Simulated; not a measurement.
# The substitutional impurity Ga_Al in AlN (P6_3mc) at charge 0

How does the lattice of AlN (P6_3mc) respond to Ga_Al at charge 0, and which states lie at the filling edge? The model is a cell of 72 host atoms with 1 Al taken out and 1 Ga put in.

Program: an electronic-structure code. Level of theory: plane-wave PAW DFT, r2SCAN; relaxation and single points of a defect supercell. Results are calculated unless marked as measured.

## 1. The starting structure

The cell holds 72 atoms: 35 Al, 36 N and 1 Ga. Cell: a = 9.320 Å, b = 9.320 Å, c = 9.956 Å, α = 90.0°, β = 90.0°, γ = 120.0°. It derives from AlN (space group P6_3mc). Nearest the centre at fractional (0.444, 0.556, 0.500): Ga34 at 0.00 Å, N11 at 1.89 Å, N43 at 1.89 Å, N35 at 1.89 Å, N40 at 1.90 Å, Al9 at 3.07 Å, Al13 at 3.07 Å, Al41 at 3.07 Å.

Coordinates:

```xyz
72
Lattice="9.3196 0.0000 0.0000 -4.6598 8.0710 0.0000 0.0000 0.0000 9.9565" Properties=species:S:1:pos:R:3 pbc="T T T"
Al    1.5533    0.8968    2.4852
Al    0.0000    1.7936    4.9743
N     1.5533    0.8968    4.3848
N     0.0000    1.7936    1.8957
Al    1.5533    0.8968    7.4634
Al    0.0000    1.7936    9.9525
N     1.5533    0.8968    9.3631
N     0.0000    1.7936    6.8739
Al    0.0000    3.5871    2.4852
Al   -1.5533    4.4839    4.9743
N     0.0000    3.5871    4.3848
N    -1.5533    4.4839    1.8957
Al    0.0000    3.5871    7.4634
Al   -1.5533    4.4839    9.9525
N     0.0000    3.5871    9.3631
N    -1.5533    4.4839    6.8739
Al   -1.5533    6.2774    2.4852
Al   -3.1065    7.1742    4.9743
N    -1.5533    6.2774    4.3848
N    -3.1065    7.1742    1.8957
Al   -1.5533    6.2774    7.4634
Al   -3.1065    7.1742    9.9525
N    -1.5533    6.2774    9.3631
N    -3.1065    7.1742    6.8739
Al    4.6598    0.8968    2.4852
Al    3.1065    1.7936    4.9743
N     4.6598    0.8968    4.3848
N     3.1065    1.7936    1.8957
Al    4.6598    0.8968    7.4634
Al    3.1065    1.7936    9.9525
N     4.6598    0.8968    9.3631
N     3.1065    1.7936    6.8739
Al    3.1065    3.5871    2.4852
Ga    1.5533    4.4839    4.9743
N     3.1065    3.5871    4.3848
N     1.5533    4.4839    1.8957
Al    3.1065    3.5871    7.4634
Al    1.5533    4.4839    9.9525
N     3.1065    3.5871    9.3631
N     1.5533    4.4839    6.8739
Al    1.5533    6.2774    2.4852
Al    0.0000    7.1742    4.9743
N     1.5533    6.2774    4.3848
N     0.0000    7.1742    1.8957
Al    1.5533    6.2774    7.4634
Al    0.0000    7.1742    9.9525
N     1.5533    6.2774    9.3631
N     0.0000    7.1742    6.8739
Al    7.7663    0.8968    2.4852
Al    6.2130    1.7936    4.9743
N     7.7663    0.8968    4.3848
N     6.2130    1.7936    1.8957
Al    7.7663    0.8968    7.4634
Al    6.2130    1.7936    9.9525
N     7.7663    0.8968    9.3631
N     6.2130    1.7936    6.8739
Al    6.2130    3.5871    2.4852
Al    4.6598    4.4839    4.9743
N     6.2130    3.5871    4.3848
N     4.6598    4.4839    1.8957
Al    6.2130    3.5871    7.4634
Al    4.6598    4.4839    9.9525
N     6.2130    3.5871    9.3631
N     4.6598    4.4839    6.8739
Al    4.6598    6.2774    2.4852
Al    3.1065    7.1742    4.9743
N     4.6598    6.2774    4.3848
N     3.1065    7.1742    1.8957
Al    4.6598    6.2774    7.4634
Al    3.1065    7.1742    9.9525
N     4.6598    6.2774    9.3631
N     3.1065    7.1742    6.8739
```

The host's dielectric constants go in as inputs: (4.49, 4.49, 4.72) for the electrons alone, (8.15, 8.15, 9.65) with the ions, computed on the host (DFPT, PBEsol, on the r2SCAN cell), and a cell off the functional's own equilibrium shifts the ionic part.

The cell's shortest repeat is 9.3 Å.

## 2. Relaxation, r2SCAN

Random displacements of about 0.05 Å break the site symmetry at the start, so that the relaxation can reach a distorted minimum if there is one. Forces are taken at one point at (¼, ¼, ¼).

The input, q0.relax/input.yaml:

```yaml
crystal:
  lattice:
    - [9.31956554, 9.0e-08, 0.0]
    - [-4.65978284, 8.07098046, 0.0]
    - [0.0, 0.0, 9.95647772]
  atoms:
    - { symbol: Al, position: [0.22222222, 0.11111111, 0.24960167] }
    - { symbol: Al, position: [0.11111111, 0.22222222, 0.49960167] }
    - { symbol: "N", position: [0.22222222, 0.11111111, 0.44039833] }
    - { symbol: "N", position: [0.11111111, 0.22222222, 0.19039833] }
    - { symbol: Al, position: [0.22222222, 0.11111111, 0.74960167] }
    - { symbol: Al, position: [0.11111111, 0.22222222, 0.99960167] }
    - { symbol: "N", position: [0.22222222, 0.11111111, 0.94039833] }
    - { symbol: "N", position: [0.11111111, 0.22222222, 0.69039833] }
    - { symbol: Al, position: [0.22222222, 0.44444444, 0.24960167] }
    - { symbol: Al, position: [0.11111111, 0.55555556, 0.49960167] }
    - { symbol: "N", position: [0.22222222, 0.44444444, 0.44039833] }
    - { symbol: "N", position: [0.11111111, 0.55555556, 0.19039833] }
    - { symbol: Al, position: [0.22222222, 0.44444444, 0.74960167] }
    - { symbol: Al, position: [0.11111111, 0.55555556, 0.99960167] }
    - { symbol: "N", position: [0.22222222, 0.44444444, 0.94039833] }
    - { symbol: "N", position: [0.11111111, 0.55555556, 0.69039833] }
    - { symbol: Al, position: [0.22222222, 0.77777778, 0.24960167] }
    - { symbol: Al, position: [0.11111111, 0.88888889, 0.49960167] }
    - { symbol: "N", position: [0.22222222, 0.77777778, 0.44039833] }
    - { symbol: "N", position: [0.11111111, 0.88888889, 0.19039833] }
    - { symbol: Al, position: [0.22222222, 0.77777778, 0.74960167] }
    - { symbol: Al, position: [0.11111111, 0.88888889, 0.99960167] }
    - { symbol: "N", position: [0.22222222, 0.77777778, 0.94039833] }
    - { symbol: "N", position: [0.11111111, 0.88888889, 0.69039833] }
    - { symbol: Al, position: [0.55555556, 0.11111111, 0.24960167] }
    - { symbol: Al, position: [0.44444444, 0.22222222, 0.49960167] }
    - { symbol: "N", position: [0.55555556, 0.11111111, 0.44039833] }
    - { symbol: "N", position: [0.44444444, 0.22222222, 0.19039833] }
    - { symbol: Al, position: [0.55555556, 0.11111111, 0.74960167] }
    - { symbol: Al, position: [0.44444444, 0.22222222, 0.99960167] }
    - { symbol: "N", position: [0.55555556, 0.11111111, 0.94039833] }
    - { symbol: "N", position: [0.44444444, 0.22222222, 0.69039833] }
    - { symbol: Al, position: [0.55555556, 0.44444444, 0.24960167] }
    - { symbol: Ga, position: [0.44444444, 0.55555556, 0.49960167] }
    - { symbol: "N", position: [0.55555556, 0.44444444, 0.44039833] }
    - { symbol: "N", position: [0.44444444, 0.55555556, 0.19039833] }
    - { symbol: Al, position: [0.55555556, 0.44444444, 0.74960167] }
    - { symbol: Al, position: [0.44444444, 0.55555556, 0.99960167] }
    - { symbol: "N", position: [0.55555556, 0.44444444, 0.94039833] }
    - { symbol: "N", position: [0.44444444, 0.55555556, 0.69039833] }
    - { symbol: Al, position: [0.55555556, 0.77777778, 0.24960167] }
    - { symbol: Al, position: [0.44444444, 0.88888889, 0.49960167] }
    - { symbol: "N", position: [0.55555556, 0.77777778, 0.44039833] }
    - { symbol: "N", position: [0.44444444, 0.88888889, 0.19039833] }
    - { symbol: Al, position: [0.55555556, 0.77777778, 0.74960167] }
    - { symbol: Al, position: [0.44444444, 0.88888889, 0.99960167] }
    - { symbol: "N", position: [0.55555556, 0.77777778, 0.94039833] }
    - { symbol: "N", position: [0.44444444, 0.88888889, 0.69039833] }
    - { symbol: Al, position: [0.88888889, 0.11111111, 0.24960167] }
    - { symbol: Al, position: [0.77777778, 0.22222222, 0.49960167] }
    - { symbol: "N", position: [0.88888889, 0.11111111, 0.44039833] }
    - { symbol: "N", position: [0.77777778, 0.22222222, 0.19039833] }
    - { symbol: Al, position: [0.88888889, 0.11111111, 0.74960167] }
    - { symbol: Al, position: [0.77777778, 0.22222222, 0.99960167] }
    - { symbol: "N", position: [0.88888889, 0.11111111, 0.94039833] }
    - { symbol: "N", position: [0.77777778, 0.22222222, 0.69039833] }
    - { symbol: Al, position: [0.88888889, 0.44444444, 0.24960167] }
    - { symbol: Al, position: [0.77777778, 0.55555556, 0.49960167] }
    - { symbol: "N", position: [0.88888889, 0.44444444, 0.44039833] }
    - { symbol: "N", position: [0.77777778, 0.55555556, 0.19039833] }
    - { symbol: Al, position: [0.88888889, 0.44444444, 0.74960167] }
    - { symbol: Al, position: [0.77777778, 0.55555556, 0.99960167] }
    - { symbol: "N", position: [0.88888889, 0.44444444, 0.94039833] }
    - { symbol: "N", position: [0.77777778, 0.55555556, 0.69039833] }
    - { symbol: Al, position: [0.88888889, 0.77777778, 0.24960167] }
    - { symbol: Al, position: [0.77777778, 0.88888889, 0.49960167] }
    - { symbol: "N", position: [0.88888889, 0.77777778, 0.44039833] }
    - { symbol: "N", position: [0.77777778, 0.88888889, 0.19039833] }
    - { symbol: Al, position: [0.88888889, 0.77777778, 0.74960167] }
    - { symbol: Al, position: [0.77777778, 0.88888889, 0.99960167] }
    - { symbol: "N", position: [0.88888889, 0.77777778, 0.94039833] }
    - { symbol: "N", position: [0.77777778, 0.88888889, 0.69039833] }
  host:
    repeats: [3, 3, 2]
    atoms:
      - { symbol: Al, position: [0.66666667, 0.33333333, 0.49920333] }
      - { symbol: Al, position: [0.33333333, 0.66666667, 0.99920333] }
      - { symbol: "N", position: [0.66666667, 0.33333333, 0.88079667] }
      - { symbol: "N", position: [0.33333333, 0.66666667, 0.38079667] }
basis:
  ecutwfc: 500
  xc_grid: 2
hamiltonian:
  xc: r2scan
  pseudopotentials: { kind: paw, paw: { folder: soft_1 } }
kpoints:
  mp_grid: { grid: [1, 1, 1], shift: [0.25, 0.25, 0.25] }
scf:
  occupations: { method: fixed }
  max_iter: 100
output:
  forces: true
  charged_corrections:
    epsilon: [4.49, 4.49, 4.72]
    static_epsilon: [8.15, 8.15, 9.65]
    defect_position: [0.444444, 0.555556, 0.499602]
relax:
  f_tol: 0.02
  max_steps: 80
  random_displacement: { amplitude: 0.05, seed: 366 }
checkpoint:
  write: "../q0.relax.run"
  compress: false
  write_wavefunctions: true
  write_every: 100000
```

The run is started by

```console
> dft run input.yaml --threads 4 --pin off --max-ram 7536MiB --backend cpu --events-out ev --progress --plain --runs-dir out
```

Numbers of over 12 decimals in the logs are rounded to 6 here.

The log of the run:

```text
[... repeated set-up lines and file paths are left out, and long positions are rounded to six places ...]
Engine: dft, aarch64-unknown-linux-gnu
Pseudopotentials: kind: paw
Pseudopotential: Al, paw, valence charge 3, recommended cutoff 500 eV (meta_gga), soft_1/Al.paw
Pseudopotential: N, paw, valence charge 5, recommended cutoff 500 eV (meta_gga), soft_1/N.paw
Pseudopotential: Ga, paw, valence charge 13, recommended cutoff 500 eV (meta_gga), soft_1/Ga.paw
Functional definition: r2SCAN
  parameter k0 = 0.174
  parameter k1 = 0.065
  parameter a1 = 4.9479
  exchange = r2scan_x(k0 = k0, k1 = k1, a1 = a1)
  correlation = r2scan_c
Crystal: 72 atoms, lattice volume = 748.907 Å³
Basis set: ecut = 500 eV, 18913 PW (Γ), exchange–correlation on 144×144×150 points (8 copies of the dense FFT grid, shifted against one another)
Bands: 221, of which v1, the nominal top of the filled ones, is band 149 counted from 1 (148 counted from 0)
Symmetry: 1 space group operations
k-points: 1
Non-local potential: Al, projectors of the file, l = 0: 2, l = 1: 2, l = 2: 1
Non-local potential: N, projectors of the file, l = 0: 2, l = 1: 2, l = 2: 1
Non-local potential: Ga, projectors of the file, l = 0: 2, l = 1: 2, l = 2: 3, l = 3: 1
PAW form: soft (Blöchl's): semilocal exchange-correlation on the pseudo side does not see the compensation charge
PAW frozen core: Al, regenerated for the run's functional (the file was generated under x = pbe(κ = 0.804, μ = 0.219515), c = pbe(β = 0.066725))
PAW frozen core: N, regenerated for the run's functional (the file was generated under x = pbe(κ = 0.804, μ = 0.219515), c = pbe(β = 0.066725))
PAW frozen core: Ga, regenerated for the run's functional (the file was generated under x = pbe(κ = 0.804, μ = 0.219515), c = pbe(β = 0.066725))
PAW one-centre angular grid: Al, 302 points (default); XC on 160 Gauss nodes
PAW one-centre angular grid: N, 302 points (default); XC on 160 Gauss nodes
PAW one-centre angular grid: Ga, 590 points (default); XC on 160 Gauss nodes
Initial density: superposition of atomic densities (chi_scale 0.1, normalization cell, long waves kept (reshape's long-wave potential 0.22 eV rms))
Initial wavefunctions: pseudopotential atomic-orbital guess
Functional: x = r2scan, c = r2scan; τ floored in thin density (d = 2e-4 eV/Å³)
SCF iter   1: F=—  HF=-36709.074625 eV  |F-HF|=—  |Δ(HF+E_count)|=         —  Δρ=1.36e-1  dr2=1.67e2  dr2_τ=1.93e1  ethr=3.10e-3  ⟨swp⟩=6.0  Hψ=756  notcnv=0  defer=66
preconditioner: auto → Resta (q_TF=auto, 2.340 Å⁻¹)  ε∞=3.3  [insulator: Δε(μ)=6.682 eV  Ē_g=15.609 eV  n_scr=162 (ndim 8)  ℏωp=23.4 eV  f_vac=0.000  ε∞_Penn≈3.3]
SCF iter   2: F=—  HF=-36668.049003 eV  |F-HF|=—  |Δ(HF+E_count)|=    4.10e1  Δρ=4.75e-2  dr2=1.16e1  dr2_τ=3.67e0  ethr=3.10e-3  ⟨swp⟩=4.0  Hψ=485  notcnv=0  defer=66
SCF iter   3: F=—  HF=-36671.732843 eV  |F-HF|=—  |Δ(HF+E_count)|=    3.68e0  Δρ=2.40e-2  dr2=2.84e0  dr2_τ=1.52e-1  ethr=3.10e-3  ⟨swp⟩=3.0  Hψ=268  notcnv=0  defer=67
SCF iter   4: F=—  HF=-36672.005122 eV  |F-HF|=—  |Δ(HF+E_count)|=   2.72e-1  Δρ=2.88e-3  dr2=4.29e-2  dr2_τ=5.15e-3  ethr=9.53e-4  ⟨swp⟩=3.0  Hψ=378  notcnv=0  defer=66
SCF iter   5: F=—  HF=-36672.004014 eV  |F-HF|=—  |Δ(HF+E_count)|=   1.11e-3  Δρ=1.07e-3  dr2=8.21e-3  dr2_τ=1.38e-3  ethr=1.44e-5  ⟨swp⟩=2.0  Hψ=306  notcnv=0  defer=70
SCF iter   6: F=—  HF=-36672.001551 eV  |F-HF|=—  |Δ(HF+E_count)|=   2.46e-3  Δρ=2.58e-4  dr2=5.81e-4  dr2_τ=3.13e-5  ethr=2.75e-6  ⟨swp⟩=2.0  Hψ=366  notcnv=0  defer=70
SCF iter   7: F=—  HF=-36672.001520 eV  |F-HF|=—  |Δ(HF+E_count)|=   3.09e-5  Δρ=8.07e-5  dr2=3.04e-5  dr2_τ=1.82e-6  ethr=1.95e-7  ⟨swp⟩=2.0  Hψ=303  notcnv=0  defer=70
SCF iter   8: F=-36672.001516 eV  HF=-36672.001518 eV  |F-HF|=1.74e-6  |Δ(HF+E_count)|=   2.14e-6  Δρ=2.57e-5  dr2=4.00e-6  dr2_τ=3.14e-7  ethr=3.36e-9  ⟨swp⟩=4.0  Hψ=636  notcnv=0
SCF 1 converged in 8 iterations: F = -36672.001516 eV  dr2 = 4.00e-6
  greatest PAW one-centre occupation: 0.995 electrons in one spin orbital (limit 2), on the Ga atom at site 33 (counted from 0), in its partial waves of l = 2
relax step   1: F+E_penalty+E_count = -36672.00151635 eV  Δ(F+E_penalty+E_count) = +0.000e0 eV  max|allowed force component| = 2.547e0 eV/Å  Δτ_max = 0.0000 Å  (8 SCF iters, dr2 threshold 1.00e-5 eV, accepted)
[... the SCF cycles and remarks between the steps are left out from here to the last step ...]
relax step   2: F+E_penalty+E_count = -36673.79106454 eV  Δ(F+E_penalty+E_count) = -1.790e0 eV  max|allowed force component| = 1.209e0 eV/Å  Δτ_max = 0.0548 Å  (6 SCF iters, dr2 threshold 1.00e-4 eV, accepted)
relax step   3: F+E_penalty+E_count = -36674.38503143 eV  Δ(F+E_penalty+E_count) = -5.940e-1 eV  max|allowed force component| = 9.863e-2 eV/Å  Δτ_max = 0.0506 Å  (5 SCF iters, dr2 threshold 9.14e-5 eV, accepted)
relax step   4: F+E_penalty+E_count = -36674.38816376 eV  Δ(F+E_penalty+E_count) = -3.132e-3 eV  max|allowed force component| = 2.447e-2 eV/Å  Δτ_max = 0.0052 Å  (5 SCF iters, dr2 threshold 6.08e-7 eV, accepted)
SCF iter   1: F=—  HF=-36674.388805 eV  |F-HF|=—  |Δ(HF+E_count)|=         —  Δρ=7.77e-5  dr2=4.27e-5  dr2_τ=1.01e-4  ethr=1.97e-7  ⟨swp⟩=4.0  Hψ=430  notcnv=0  defer=70
SCF iter   2: F=—  HF=-36674.388293 eV  |F-HF|=—  |Δ(HF+E_count)|=   5.12e-4  Δρ=4.01e-5  dr2=1.16e-5  dr2_τ=3.25e-7  ethr=1.43e-8  ⟨swp⟩=3.0  Hψ=380  notcnv=0  defer=66
SCF iter   3: F=—  HF=-36674.388291 eV  |F-HF|=—  |Δ(HF+E_count)|=   1.50e-6  Δρ=1.35e-5  dr2=1.14e-6  dr2_τ=2.05e-7  ethr=3.89e-9  ⟨swp⟩=2.0  Hψ=298  notcnv=0  defer=66
SCF iter   4: F=-36674.388291 eV  HF=-36674.388291 eV  |F-HF|=6.69e-9  |Δ(HF+E_count)|=   1.36e-7  Δρ=4.10e-6  dr2=8.76e-8  dr2_τ=4.04e-9  ethr=3.36e-11  ⟨swp⟩=2.0  Hψ=677  notcnv=0
SCF 5 converged in 4 iterations: F = -36674.388291 eV  dr2 = 8.76e-8
relax step   5: F+E_penalty+E_count = -36674.38829124 eV  Δ(F+E_penalty+E_count) = -1.275e-4 eV  max|allowed force component| = 9.611e-3 eV/Å  Δτ_max = 0.0012 Å  (4 SCF iters, accepted)
NSCF: frozen V_eff on 1 k-points
the band table was solved once a step of the walk had ended and its energy, with any forces and stress, was formed, with the checks that follow a solve (1222 applications of the Hamiltonian). They found nothing against the state; [...]
iter 1 solved again at ethr=2.94e-11 eV; its pass at ethr=3.10e-3 eV (dr2=8.76e-8 eV) is discarded
SCF iter   1: F=—  HF=-36674.388291 eV  |F-HF|=—  |Δ(HF+E_count)|=         —  Δρ=4.10e-6  dr2=8.76e-8  dr2_τ=4.05e-9  ethr=2.94e-11  ⟨swp⟩=1.0  Hψ=617  notcnv=0
SCF iter   2: F=-36674.388291 eV  HF=-36674.388291 eV  |F-HF|=6.72e-9  |Δ(HF+E_count)|=   1.05e-8  Δρ=2.30e-6  dr2=2.98e-8  dr2_τ=9.30e-10  ethr=2.94e-11  ⟨swp⟩=3.0  Hψ=522  notcnv=0
SCF 6 converged in 2 iterations: F = -36674.388291 eV  dr2 = 2.98e-8
NSCF: frozen V_eff on 1 k-points
the band table was solved once a step of the walk had ended and its energy, with any forces and stress, was formed, with the checks that follow a solve (797 applications of the Hamiltonian). They found nothing against the state; [...]
SCF converged after 2 iterations
Free energy (F): -36674.388291 eV
Harris-Foulkes:  -36674.388291 eV  (|F-HF|=6.72e-9)
Internal energy: -36674.388291 eV  (E = F + TS)
E sigma→0 (E₀):  -36674.388291 eV
Fermi energy:    6.785036 eV
--- Per-component energies (eV) ---
  E_band       = 372.815321
  E_kinetic    = 5765.537314
  E_local      = -9662.987556  (includes V_loc(G=0)·N_el)
  E_nonlocal   = 1473.984719
  E_hartree    = 4075.837997
  E_xc         = -3488.449929
  E_vxc        = -4269.146975  (∫ρ·V_xc dr)
  E_paw        = -23316.330079  (= ΣΔE_a)
  E_vpaw       = -1314.107737  (= ΣTr[D̂ρ^β])
  E_aug_tail   = 0.000485  (compensation charges beyond the density's cutoff)
  E_vtau       = 227.858102  (kinetic-family band-sum trace: ∫τ·v_τ [+ j·A + Jᵃ·Aᵃ] dr)
  E_ewald      = -11518.160061
  E_core_change = -3.821182  (= ΣΔE_core)
  E_smearing   = -0.000000  (= −TS)
  E_closure    = -0.000000  (closes the sum)
  Σ components = -36674.388291   (vs F -36674.388291, Δ=0.00e0)
--- Forces (eV/Å), atoms counted from 1 ---
  atom   1  Al    -0.00112011    -0.00010054     0.00324189
  atom   2  Al     0.00195158     0.00065495     0.00099337
  [... 6 atoms left out ...]
  atom   9  Al     0.00129305     0.00031406    -0.00149805
  [... 1 atom left out ...]
  atom  11  N     -0.00031092    -0.00035143     0.00143354
  [... 1 atom left out ...]
  atom  13  Al    -0.00036083     0.00231536    -0.00254913
  [... 19 atoms left out ...]
  atom  33  Al     0.00061101    -0.00064661    -0.00321071
  atom  34  Ga     0.00354291     0.00040286    -0.00987767
  atom  35  N     -0.00483605     0.00076451     0.00295773
  [... 4 atoms left out ...]
  atom  40  N     -0.00047442    -0.00033655     0.00638865
  atom  41  Al     0.00080787    -0.00039808    -0.00589615
  [... 1 atom left out ...]
  atom  43  N     -0.00025611    -0.00257132     0.00460464
  [... 1 atom left out ...]
  atom  45  Al     0.00017529    -0.00111862    -0.00029070
  [... 27 atoms left out ...]
  max |Σ_I F_I| component: 1.07e-2 eV/Å
--- Band table (eV) ---
  k-point 0: bands = ["-8.6899", "-8.3790", "-8.3564", "-8.2556", [... 213 left out ...] "17.8351", "17.8488", "17.8902", "17.9165"]
--- Relaxed structure (5 steps of the walk, 5 accepted, 0 SCFs on fresh bases) ---
  F+E_penalty+E_count = -36674.38829124 eV   max|allowed force component| = 9.611e-3 eV/Å
  atoms:
    - { symbol: Al, position: [0.222191, 0.111673, 0.249979] }
    - { symbol: Al, position: [0.110347, 0.222012, 0.500129] }
    [... 6 atoms left out ...]
    - { symbol: Al, position: [0.221627, 0.444699, 0.248940] }
    [... 1 atom left out ...]
    - { symbol: N, position: [0.216534, 0.442308, 0.438935] }
    [... 1 atom left out ...]
    - { symbol: Al, position: [0.221262, 0.444541, 0.751335] }
    [... 19 atoms left out ...]
    - { symbol: Al, position: [0.555756, 0.444806, 0.248992] }
    - { symbol: Ga, position: [0.444210, 0.556331, 0.500735] }
    - { symbol: N, position: [0.557901, 0.442685, 0.438926] }
    [... 4 atoms left out ...]
    - { symbol: N, position: [0.444544, 0.555994, 0.696394] }
    - { symbol: Al, position: [0.555863, 0.778931, 0.248964] }
    [... 1 atom left out ...]
    - { symbol: N, position: [0.558253, 0.784033, 0.438926] }
    [... 1 atom left out ...]
    - { symbol: Al, position: [0.555998, 0.779291, 0.751314] }
    [... 27 atoms left out ...]
```

Run time: 76 s. Hardware: 4 threads of Arm Neoverse V1, shared host; peak memory 1.7 GiB; 4.8 min of CPU time.

Relaxation path:

```
step  energy less that of the first step (eV)  largest force component (eV/Å)
   1                                   0.0000                          2.5471
   2                                  -1.7895                          1.2092
   3                                  -2.3835                          0.0986
   4                                  -2.3866                          0.0245
   5                                  -2.3868                          0.0096
```

The atoms that moved most (Å, from the sites as typed, ahead of the random displacement, the mean shift of all atoms taken out):

```
atom      dx      dy      dz  length
 N40   0.002  -0.001   0.056   0.056
 N43  -0.001   0.046  -0.018   0.049
 N11  -0.040  -0.022  -0.018   0.049
 N35   0.033  -0.019  -0.018   0.043
Al13  -0.006  -0.004   0.014   0.015
Al45   0.000   0.007   0.013   0.015
Al37   0.006  -0.004   0.013   0.015
 Al9  -0.004  -0.003  -0.010   0.011
```

The largest force component ends at 0.0096 eV/Å, within the tolerance of 0.02 eV/Å. The energy fell by 2.39 eV, counted from the randomly displaced start.

Neighbours of Ga34 at the end:

```
atom  distance (Å)
 N35         1.935
 N11         1.938
 N43         1.938
 N40         1.948
Al45         3.076
Al13         3.076
Al37         3.079
Al41         3.084
 Al9         3.084
Al33         3.086
 N36         3.087
Al10         3.111
Al42         3.111
 Al2         3.114
Al66         3.114
Al26         3.115
```

[end of part 1 of 2]

[Logs are printed without paths, hosts, clocks, repeated set-up lines and the standing remarks that a program may print on its own settings, such as how far it seeks lower states.]

[Hosts, paths, dates, database ids (printed as entryN), source tags and the programs' standing remarks are cut or masked in the printed files.]

[A defect's name tells the site on which it was built; relaxed atoms can leave that site.]

[For some hosts the program warned that the k-mesh of the response run may be too coarse for force constants and the static dielectric constant; such warnings are not shown here.]
